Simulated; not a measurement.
# Angle-resolved view of monolayer YCl3

Aim: the bands that angle-resolved photoemission would see on monolayer YCl3, and the vacuum level.

Program: an electronic-structure code. Level of theory: DFT, PBEsol, plane-wave PAW, default files, scalar-relativistic. Results are calculated unless marked as measured.

### Step 1. Starting point

Symmetry: C2/m, No. 12, monoclinic system. The conventional cell has a = 6.920 Å, b = 11.940 Å, c = 6.440 Å, α = 90.00°, β = 111.00°, γ = 90.00°. Nearest to Y lie 6 Cl at 2.58 to 2.69 Å. Cl has 2 Y at 2.58 to 2.69 Å nearest. Nearest to Cl lie 2 Y at 2.63 Å. Farther neighbours and most contacts between anions are not listed.

### Step 2. The crystal that the slab is cut from

The crystal itself, as given and without relaxation, is the reference for what the surface changes.

File input.yaml:

```yaml
crystal:
  lattice:
    - [3.46, -5.97, 0.0]
    - [3.46, 5.97, 0.0]
    - [-2.3078895951, 0.0, 6.0122579466]
  atoms:
    - { symbol: "Y", position: [0.166, 0.834, 0.0] }
    - { symbol: "Y", position: [0.834, 0.166, 0.0] }
    - { symbol: Cl, position: [0.408, 0.05, 0.76] }
    - { symbol: Cl, position: [0.95, 0.592, 0.24] }
    - { symbol: Cl, position: [0.592, 0.95, 0.24] }
    - { symbol: Cl, position: [0.05, 0.408, 0.76] }
    - { symbol: Cl, position: [0.789, 0.789, 0.753] }
    - { symbol: Cl, position: [0.211, 0.211, 0.247] }
kpoints:
  mp_grid: { grid: [4, 4, 4] }
scf:
  occupations: { method: fermi_dirac, width: 0.02 }
  n_extra_bands: 4
hamiltonian:
  xc: pbesol
  pseudopotentials: { kind: paw }
output:
  forces: true
  stress: true
```

Launch:

```sh
$ dft run input.yaml --threads 4 --pin off --max-ram 12288MiB --backend cpu --events-out ev --progress --plain --runs-dir out
```

Numbers of over 12 decimals in the logs are rounded to 6 here.

The program printed:

```text
scf.n_extra_bands = 4 over 32 filled bands (N_el = 64.0): the run solves 36 bands
Engine: dft, aarch64-unknown-linux-gnu
Pseudopotentials: kind: paw
Pseudopotential: Y, paw, valence charge 11, recommended cutoff 420 eV (normal), Y.paw
Pseudopotential: Cl, paw, valence charge 7, recommended cutoff 420 eV (normal), Cl.paw
Functional definition: PBEsol
  exchange = pbesol_x
  correlation = pbesol_c
Crystal: 8 atoms, lattice volume = 248.381 Å³
Basis set: ecut = 420 eV, 4883 PW (Γ), exchange–correlation on 96×96×90 points (8 copies of the dense FFT grid, shifted against one another)
Bands: 36, of which v1, the nominal top of the filled ones, is band 32 counted from 1 (31 counted from 0)
Symmetry: 4 space group operations
Space group: C2/m (ITA 12), of the structure as read, at distance tolerance 6.3e-5 Å
k-points: 24 of 64
Non-local potential: Y, projectors of the file, l = 0: 3, l = 1: 2, l = 2: 2, l = 3: 1
Non-local potential: Cl, projectors of the file, l = 0: 2, l = 1: 2, l = 2: 2
PAW form: soft (Blöchl's): semilocal exchange-correlation on the pseudo side does not see the compensation charge
PAW frozen core: Y, regenerated for the run's functional, and the local potential with it (the file was generated under x = pbe(κ = 0.804, μ = 0.219515), c = pbe(β = 0.066725))
PAW frozen core: Cl, regenerated for the run's functional, and the local potential with it (the file was generated under x = pbe(κ = 0.804, μ = 0.219515), c = pbe(β = 0.066725))
PAW one-centre angular grid: Y, 590 points (default); XC on 64 Gauss nodes
PAW one-centre angular grid: Cl, 110 points (default); XC on 64 Gauss nodes
Initial density: superposition of atomic densities (neutral atoms: chi_scale 0, normalization atom), corrected by the library's trained network
Initial wavefunctions: pseudopotential atomic-orbital guess
Functional: x = pbesol(κ = 0.804, μ = 0.123457), c = pbesol(β = 0.046)
SCF iter   1: F=—  HF=-13973.237489 eV  |F-HF|=—  |Δ(HF+E_count)|=         —  Δρ=3.85e-3  dr2=6.98e-2  ethr=1.77e-3  ⟨swp⟩=6.9  Hψ=3378  notcnv=0
preconditioner: auto → Resta (q_TF=auto, 2.176 Å⁻¹)  ε∞=4.2  [insulator: Δε(μ)=4.443 eV  Ē_g=9.076 eV  σ=0.020 eV  W_gap=1.00  n_scr=44 (ndim 8)  ℏωp=16.3 eV  f_vac=0.144  D(μ)=0.00/eV (n_scr^D=0)  ε∞_Penn≈4.2]
SCF iter   2: F=—  HF=-13973.222267 eV  |F-HF|=—  |Δ(HF+E_count)|=   1.52e-2  Δρ=1.33e-3  dr2=6.11e-3  ethr=1.09e-4  ⟨swp⟩=2.0  Hψ=1585  notcnv=0
SCF iter   3: F=—  HF=-13973.221717 eV  |F-HF|=—  |Δ(HF+E_count)|=   5.50e-4  Δρ=4.64e-4  dr2=4.38e-4  ethr=9.55e-6  ⟨swp⟩=2.5  Hψ=1464  notcnv=0
SCF iter   4: F=—  HF=-13973.221899 eV  |F-HF|=—  |Δ(HF+E_count)|=   1.82e-4  Δρ=6.18e-5  dr2=1.62e-5  ethr=6.85e-7  ⟨swp⟩=2.6  Hψ=1656  notcnv=0
SCF iter   5: F=—  HF=-13973.221767 eV  |F-HF|=—  |Δ(HF+E_count)|=   1.32e-4  Δρ=1.79e-5  dr2=1.69e-6  ethr=2.53e-8  ⟨swp⟩=2.0  Hψ=1304  notcnv=0
SCF iter   6: F=—  HF=-13973.221769 eV  |F-HF|=—  |Δ(HF+E_count)|=   2.10e-6  Δρ=5.22e-6  dr2=1.45e-7  ethr=2.64e-9  ⟨swp⟩=2.0  Hψ=1295  notcnv=0
SCF iter   7: F=-13973.221770 eV  HF=-13973.221770 eV  |F-HF|=9.01e-9  |Δ(HF+E_count)|=   2.02e-7  Δρ=1.76e-6  dr2=1.08e-8  ethr=1.56e-10  ⟨swp⟩=4.0  Hψ=3065  notcnv=0
SCF 1 converged in 7 iterations: F = -13973.221770 eV  dr2 = 1.08e-8
  greatest PAW one-centre occupation: 0.993 electrons in one spin orbital (limit 2), on the Y atom at site 1 (counted from 0), in its partial waves of l = 0
SCF converged after 7 iterations
Free energy (F): -13973.221770 eV
Harris-Foulkes:  -13973.221770 eV  (|F-HF|=9.01e-9)
Internal energy: -13973.221770 eV  (E = F + TS)
E sigma→0 (E₀):  -13973.221770 eV
Fermi energy:    3.313348 eV
--- Per-component energies (eV) ---
  E_band       = -537.122250
  E_kinetic    = 1573.409035
  E_local      = -3786.557984  (includes V_loc(G=0)·N_el)
  E_nonlocal   = 275.622813
  E_hartree    = 1308.890206
  E_xc         = -979.716959
  E_vxc        = -1124.916774  (∫ρ·V_xc dr)
  E_paw        = -9397.306001  (= ΣΔE_a)
  E_vpaw       = -92.458584  (= ΣTr[D̂ρ^β])
  E_aug_tail   = 0.000565  (compensation charges beyond the density's cutoff)
  E_ewald      = -2968.331584
  E_core_change = 0.768138  (= ΣΔE_core)
  E_smearing   = -0.000000  (= −TS)
  E_closure    = -0.000000  (closes the sum)
  Σ components = -13973.221770   (vs F -13973.221770, Δ=0.00e0)
--- Forces (eV/Å), atoms counted from 1 ---
  atom   1  Y     -0.00000000    -0.15602056     0.00000000
  atom   2  Y      0.00000000     0.15602056     0.00000000
  atom   3  Cl     0.30239576    -0.21732804     0.01276186
  atom   4  Cl    -0.30239576    -0.21732804    -0.01276186
  atom   5  Cl    -0.30239576     0.21732804    -0.01276186
  atom   6  Cl     0.30239576     0.21732804     0.01276186
  atom   7  Cl     0.03002813    -0.00000000     0.05804276
  atom   8  Cl    -0.03002813     0.00000000    -0.05804276
  max |Σ_I F_I| component: 5.55e-17 eV/Å
--- Stress (GPa, compression-positive) ---
        0.366386       0.000000      -1.096581
        0.000000      -1.150097       0.000000
       -1.096581       0.000000       0.156716
  P = ⅓ Tr σ = -0.2090 GPa (-2.090 kbar)
```

The job ended after 3.4 s (4 threads of Arm Neoverse V1, shared host; peak memory 0.62 GiB; 12 s of CPU time).

In the SCF lines HF is the Harris–Foulkes energy and dr2 the Hartree energy of the density residual, in eV; the loop may stop once dr2 is under the threshold and the program's other checks hold. Hψ counts applications of the Hamiltonian.

Numbers from this step:

```yaml
free_energy: -13973.2218 eV
fermi_energy: 3.313 eV
gap_by_band_count: 4.560 eV
symmetry_operations: 4
pressure: -0.2090 GPa
```

The largest force, 0.37 eV/Å, shows that the atoms would still move at this level, mesh and basis.

### Step 3. Relaxing the atoms

System of this step: YCl3. The cell holds 8 atoms: 6 Cl and 2 Y. Its edges and angles: a = 6.900 Å, b = 6.900 Å, c = 17.970 Å, α = 90.0°, β = 90.0°, γ = 119.8°. It derives from YCl3. How the cell was made: sheets cut from a layered crystal; 1 sheet. Regions: L1, 3 atoms (3 Cl); L2, 2 atoms (2 Y); L3, 3 atoms (3 Cl). Vacuum lies along c.

Levels and vacuum steps follow bond lengths, so the atoms are relaxed first. A dispersion term is on.

File input.yaml:

```yaml
crystal:
  lattice:
    - [6.900181157, 0.0, 0.0]
    - [-3.430243274, 5.987147157, 0.0]
    - [0.0, 0.0, 17.9700554256]
  atoms:
    - { symbol: Cl, position: [0.795112959, 0.795112959, 0.582639017] }
    - { symbol: Cl, position: [0.536447529, 0.178447529, 0.58029702] }
    - { symbol: Cl, position: [0.178447529, 0.536447529, 0.58029702] }
    - { symbol: "Y", position: [0.832489943, 0.500489943, 0.5] }
    - { symbol: "Y", position: [0.500489943, 0.832489943, 0.5] }
    - { symbol: Cl, position: [0.154532357, 0.796532357, 0.41970298] }
    - { symbol: Cl, position: [0.796532357, 0.154532357, 0.41970298] }
    - { symbol: Cl, position: [0.537866927, 0.537866927, 0.417360983] }
kpoints:
  mp_grid: { grid: [4, 4, 1] }
scf:
  occupations: { method: fermi_dirac, width: 0.02 }
  n_extra_bands: 8
hamiltonian:
  xc: pbesol
  pseudopotentials: { kind: paw }
  dispersion: d3bj
output:
  forces: true
  write_potential: true
  volumetric_format: []
relax:
  f_tol: 0.03
  max_steps: 45
  cell: { fix: [c, alpha, beta] }
```

The program printed:

```text
[...]
Crystal: 8 atoms, lattice volume = 742.386 Å³
Basis set: ecut = 420 eV, 14501 PW (Γ), exchange–correlation on 96×96×250 points (8 copies of the dense FFT grid, shifted against one another)
Bands: 40, of which v1, the nominal top of the filled ones, is band 32 counted from 1 (31 counted from 0)
Symmetry: 4 space group operations
[...]
k-points: 7 of 16
[...]
SCF iter   1: F=—  HF=-13974.056848 eV  |F-HF|=—  |Δ(HF+E_count)|=         —  Δρ=2.21e-3  dr2=6.93e-2  ethr=1.77e-3  ⟨swp⟩=8.1  Hψ=1403  notcnv=0
[...]
SCF iter   7: F=-13974.040100 eV  HF=-13974.040100 eV  |F-HF|=9.46e-10  |Δ(HF+E_count)|=   1.15e-7  Δρ=6.17e-7  dr2=4.83e-9  ethr=1.13e-10  ⟨swp⟩=6.6  Hψ=1789  notcnv=0
SCF 1 converged in 7 iterations: F = -13974.040100 eV  dr2 = 4.83e-9
[...]
relax step   1: F+E_penalty+E_count = -13974.04010003 eV  Δ(F+E_penalty+E_count) = +0.000e0 eV  max|allowed force component| = 3.596e-1 eV/Å  Δτ_max = 0.0000 Å  P = -0.255 GPa  Ω = 742.386 Å³  fix = [c, alpha, beta]  reactions: c -0.034 GPa; alpha +0.376, beta +0.376 GPa/rad  (7 SCF iters, dr2 threshold 1.00e-7 eV, accepted)
Crystal: 8 atoms, lattice volume = 721.013 Å³
Basis set: ecut = 420 eV, 14081 PW (Γ), exchange–correlation on 96×96×250 points (8 copies of the dense FFT grid, shifted against one another)
[...]
iter 1 solved again at ethr=1.17e-4 eV; its pass at ethr=3.10e-3 eV (dr2=7.47e-2 eV) is discarded
[...]
SCF iter   6: F=-13974.120187 eV  HF=-13974.120187 eV  |F-HF|=5.61e-8  |Δ(HF+E_count)|=   3.26e-6  Δρ=6.04e-6  dr2=2.84e-7  ethr=1.25e-9  ⟨swp⟩=10.0  Hψ=2155  notcnv=0
SCF 2 converged in 6 iterations: F = -13974.120187 eV  dr2 = 2.84e-7
relax step   2: F+E_penalty+E_count = -13974.12018699 eV  Δ(F+E_penalty+E_count) = -8.009e-2 eV  max|allowed force component| = 8.887e-2 eV/Å  Δτ_max = 0.0934 Å  P = +0.019 GPa  Ω = 721.013 Å³  energy of the carried Pulay correction = +7.632e-5 eV  fix = [c, alpha, beta]  reactions: c +0.090 GPa; alpha -0.077, beta -0.077 GPa/rad  (6 SCF iters, dr2 threshold 8.00e-7 eV, accepted)
Crystal: 8 atoms, lattice volume = 711.676 Å³
Basis set: ecut = 420 eV, 13913 PW (Γ), exchange–correlation on 96×96×250 points (8 copies of the dense FFT grid, shifted against one another)
[...]
SCF iter   5: F=-13974.127178 eV  HF=-13974.127178 eV  |F-HF|=1.82e-7  |Δ(HF+E_count)|=   1.25e-6  Δρ=8.45e-6  dr2=2.94e-7  ethr=7.71e-10  ⟨swp⟩=10.0  Hψ=2122  notcnv=0
SCF 3 converged in 5 iterations: F = -13974.127178 eV  dr2 = 2.94e-7
relax step   3: F+E_penalty+E_count = -13974.12717826 eV  Δ(F+E_penalty+E_count) = -6.991e-3 eV  max|allowed force component| = 2.197e-2 eV/Å  Δτ_max = 0.0383 Å  P = -0.038 GPa  Ω = 711.676 Å³  energy of the carried Pulay correction = +1.104e-4 eV  fix = [c, alpha, beta]  reactions: c -0.038 GPa; alpha -0.022, beta -0.022 GPa/rad  (5 SCF iters, dr2 threshold 4.94e-7 eV, accepted)
[...]
relax step   4: F+E_penalty+E_count = -13974.12760612 eV  Δ(F+E_penalty+E_count) = -4.279e-4 eV  max|allowed force component| = 3.000e-3 eV/Å  Δτ_max = 0.0042 Å  P = +0.004 GPa  Ω = 710.529 Å³  energy of the carried Pulay correction = +1.146e-4 eV  fix = [c, alpha, beta]  reactions: c +0.003 GPa; alpha -0.001, beta -0.001 GPa/rad  (6 SCF iters, dr2 threshold 9.16e-9 eV, accepted)
[...]
SCF iter   1: F=—  HF=-13974.127822 eV  |F-HF|=—  |Δ(HF+E_count)|=         —  Δρ=6.04e-6  dr2=2.71e-8  ethr=5.24e-7  ⟨swp⟩=3.9  Hψ=2089  notcnv=0
eigensolver tolerance schedule: the retry pair's looser diagonalisation over-reported the residual by 12372.19 of it (diagonalisation noise at an unbounded share of the residual, at the tolerance the schedule requests for it); recorded, not acted on — ethr = c·dr2/N_el stays at c = 1.0e-1
[...]
SCF iter   2: F=—  HF=-13974.127501 eV  |F-HF|=—  |Δ(HF+E_count)|=   3.21e-4  Δρ=3.07e-6  dr2=7.91e-9  ethr=4.23e-11  ⟨swp⟩=4.6  Hψ=873  notcnv=0
[...]
SCF iter   5: F=-13974.127501 eV  HF=-13974.127501 eV  |F-HF|=2.55e-11  |Δ(HF+E_count)|=  1.46e-11  Δρ=6.39e-8  dr2=1.58e-11  ethr=1.00e-12  ⟨swp⟩=8.6  Hψ=1366  notcnv=0
SCF 5 converged in 5 iterations: F = -13974.127501 eV  dr2 = 1.58e-11
relax step   5: F+E_penalty+E_count = -13974.12750102 eV  Δ(F+E_penalty+E_count) = +1.051e-4 eV  max|allowed force component| = 3.014e-3 eV/Å  Δτ_max = 0.0000 Å  P = +0.004 GPa  Ω = 710.529 Å³  fix = [c, alpha, beta]  reactions: c +0.003 GPa; alpha -0.001, beta -0.001 GPa/rad  stress off target by 6.49e-3 GPa on what of the cell is left free  SCF on the basis re-selected at this cell (its energy is not comparable with the rows above)  (5 SCF iters)
basis re-selected at this cell: Δ(F+E_penalty+E_count) = +1.051e-4 eV, ΔP = +0.000 GPa vs the last step (what re-selecting the basis moved, of the pressure what is left beyond the Pulay correction that the steps carried, after the strain that the cell walked since its last selection, with what the two solves' SCF thresholds leave and, on support functions, any second-order correction that the steps lacked; it is no m [...]
WARN: The output density's exchange-correlation potential varies sharply where the density is thin. Do not read a vacuum level from v_tot or v_xc, or from such a field of the output density. On a cell that repeats whose density bears no net charge and no dipole along the vacuum's axis use v_es (v_loc + v_h of the components); under efield.dipole_correction with no amplitude use v_es + v_field, which holds any externa [...]
SCF converged after 5 iterations
Free energy (F): -13974.127501 eV
[...]
Internal energy: -13974.127501 eV  (E = F + TS)
E sigma→0 (E₀):  -13974.127501 eV
Fermi energy:    -2.671022 eV
[...]
--- Forces (eV/Å), atoms counted from 1 ---
  atom   1  Cl     0.00071759     0.00123816     0.00299792
  atom   2  Cl    -0.00103352     0.00042654     0.00301395
  atom   3  Cl     0.00088389    -0.00068472     0.00301395
  atom   4  Y      0.00089055    -0.00051613     0.00000000
  atom   5  Y     -0.00089055     0.00051613    -0.00000000
  atom   6  Cl    -0.00088389     0.00068472    -0.00301395
  atom   7  Cl     0.00103352    -0.00042654    -0.00301395
  atom   8  Cl    -0.00071759    -0.00123816    -0.00299792
  max |Σ_I F_I| component: 2.60e-18 eV/Å
--- Stress (GPa, compression-positive) ---
        0.005736      -0.001305       0.000379
       -0.001305       0.004241       0.000655
        0.000379       0.000655       0.003059
  P = ⅓ Tr σ = 0.0043 GPa (0.043 kbar)
--- Band table (eV; the first three rows and the last of 7) ---
  k-point 0: bands = [... 28 lower, -5.2488, -5.2479, -5.1974, -5.1964, 0.3323, 0.4375, 0.4378, 0.5718, ... 4 higher]
  k-point 1: bands = [... 28 lower, -5.4398, -5.3082, -5.2128, -5.1934, 0.0399, 0.1461, 0.3482, 0.6405, ... 4 higher]
  k-point 2: bands = [... 28 lower, -5.3572, -5.3113, -5.1871, -5.1468, -0.2024, 0.0201, 0.2858, 0.6091, ... 4 higher]
  k-point 6: bands = [... 28 lower, -5.3570, -5.3112, -5.1874, -5.1473, -0.2032, 0.0208, 0.2850, 0.6092, ... 4 higher]
--- Relaxed structure (4 steps of the walk, 4 accepted, 1 SCFs on fresh bases) ---
  F+E_penalty+E_count = -13974.12750102 eV   max|allowed force component| = 3.014e-3 eV/Å   (the final SCF, on the basis selected at the relaxed cell)
  cell:  # Å, volume = 710.5291 Å³
    - [6.755995, -0.00955977, 0]
    - [-3.366860, 5.857287, 0]
    - [0, 0, 17.9700554256]
  atoms:
    - { symbol: Cl, position: [0.803650, 0.803650, 0.582389] }
    - { symbol: Cl, position: [0.529112, 0.166558, 0.582326] }
    - { symbol: Cl, position: [0.166558, 0.529112, 0.582326] }
    - { symbol: Y, position: [0.833183, 0.499797, 0.500000] }
    - { symbol: Y, position: [0.499797, 0.833183, 0.500000] }
    - { symbol: Cl, position: [0.166422, 0.803868, 0.417674] }
    - { symbol: Cl, position: [0.803868, 0.166422, 0.417674] }
    - { symbol: Cl, position: [0.529330, 0.529330, 0.417611] }
```

Wall time 19 s (4 threads); peak memory 1.2 GiB.

The steps of the relaxation:

```csv
step,energy less that of the first step (eV),largest force component (eV/Å),pressure (GPa),volume (Å³)
1,0.0000,0.3596,-0.26,742.39
2,-0.0801,0.0889,0.02,721.01
3,-0.0871,0.0220,-0.04,711.68
4,-0.0875,0.0030,0.00,710.53
5*,-0.0874,0.0030,0.00,710.53
```

Relaxation steps marked * repeat the geometry before them on a plane-wave basis chosen anew for their cell, so energy and pressure can jump there.

The run keeps the 4 symmetry operations that it works with, so distortions that break them were not tested.

| cell as run | before | after | change |
| --- | --- | --- | --- |
| a (Å) | 6.900 | 6.756 | -2.1 % |
| b (Å) | 6.900 | 6.756 | -2.1 % |
| γ (°) | 119.81 | 119.97 | +0.1 % |

The atoms that moved most (Å, along periodic axes as changes of fractional coordinates times the final cell, across vacuum about the mean position):

```
atom      dx      dy      dz  length
 Cl6   0.056   0.043  -0.036   0.079
 Cl7   0.010   0.070  -0.036   0.079
 Cl3  -0.056  -0.043   0.036   0.079
 Cl2  -0.010  -0.070   0.036   0.079
 Cl1   0.029   0.050  -0.004   0.058
 Cl8  -0.029  -0.050   0.004   0.058
  Y4   0.007  -0.004   0.000   0.008
  Y5  -0.007   0.004   0.000   0.008
```

This step gave:

```yaml
free_energy: -13974.1275 eV
fermi_energy: -2.671 eV
pressure: 0.004345 GPa
gap_on_the_k_mesh: 4.944 eV
ionisation_potential_upper_face: 8.322 eV
upper_vacuum_level_less_the_lowest_empty_level_kohn_sham_affinity: 3.378 eV
ionisation_potential_lower_face: 8.322 eV
```

The relaxation ends with a largest force component of 0.0030 eV/Å.

(Continued in part 2 of 3.)

[Logs are printed without paths, hosts, clocks, repeated set-up lines and the standing remarks that a program may print on its own settings, such as how far it seeks lower states.]

[Hosts, paths, dates, database ids (printed as entryN), source tags and the programs' standing remarks are cut or masked in the printed files.]

[Maps of the electrostatic potential energy from the program leave out the sawtooth potential of an applied field or a dipole correction, so their vacuum need not be flat; work functions include it.]
